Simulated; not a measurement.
Consider AgI, space group Fm-3m.

It takes space group Fm-3m (No. 225, cubic). Conventional cell: a = 5.899 Å, b = 5.899 Å, c = 5.899 Å, α = 90.00°, β = 90.00°, γ = 90.00°. Nearest to Ag lie 6 I at 2.95 Å. Nearest to I lie 6 Ag at 2.95 Å. Farther neighbours and most contacts between anions are not listed.

```cif
data_structure
_symmetry_space_group_name_H-M 'P 1'
_symmetry_Int_Tables_number 1
_cell_length_a 4.1713
_cell_length_b 4.1713
_cell_length_c 4.1713
_cell_angle_alpha 60.000
_cell_angle_beta 60.000
_cell_angle_gamma 60.000
_cell_volume 51.32
loop_
_atom_site_label
_atom_site_type_symbol
_atom_site_fract_x
_atom_site_fract_y
_atom_site_fract_z
_atom_site_occupancy
Ag1 Ag 0.00000 0.00000 0.00000 1
I2 I 0.50000 0.50000 0.50000 1
```

Method: DFT LDA, scalar-relativistic, plane waves, PAW. Settings: cutoff 420 eV, 10×10×10 k-mesh, Fermi-Dirac occupations, smearing width 0.1 eV, excited electrons 0 e/cell, 2×2×2 supercell. Spin–orbit coupling is left out, which can shift and split bands of the heavier elements.

Question: What does the calculation give for the C_V, S against temperature?

At high temperature every mode holds k_B, so the heat capacity tends to 3R = 24.94 J/(mol K) a mole of atoms; it reaches 24.92 at 1000 K. The C_V, S is 24.7 J/mol-atom/K at 300 K (C_V); 55.9 J/mol-atom/K at 300 K (S).

C_V, S against temperature; values in J/mol-atom/K:

```csv
temperature (K),C_V,S
0,0,0
50,17.9,15.2
100,22.8,29.5
150,23.9,39.0
200,24.4,46.0
250,24.6,51.4
300,24.7,55.9
350,24.7,59.7
400,24.8,63.0
450,24.8,66.0
500,24.8,68.6
550,24.9,70.9
600,24.9,73.1
650,24.9,75.1
700,24.9,76.9
750,24.9,78.7
800,24.9,80.3
850,24.9,81.8
900,24.9,83.2
950,24.9,84.5
1000,24.9,85.8
```

Measured cost of this study's runs, whether or not they are used above (LDA, AgI, cutoff 420 eV), all on 4 threads of Arm Neoverse V2, shared host:

| run | atoms | k-mesh | supercell | runs | wall time |
| --- | --- | --- | --- | --- | --- |
| SCF | 2 | 6×6×6 | – | 1 | 0.89 s |
| cell relaxation | 2 | 10×10×10 | – | 4 | 1.5 to 3.7 s each |
| SCF | 2 | 10×10×10 | – | 4 | 0.88 to 1.1 s each |
| finite-displacement phonons | 2 in the unit cell | 10×10×10 | 2×2×2 | 4 | 69 to 93 s each |

[Launcher and loader lines and one remark on files are left out of these logs.]

[Logs are printed without paths, hosts, clocks, repeated set-up lines and the standing remarks that a program may print on its own settings, such as how far it seeks lower states.]

[Hosts, paths, dates, database ids (printed as entryN), source tags and the programs' standing remarks are cut or masked in the printed files.]
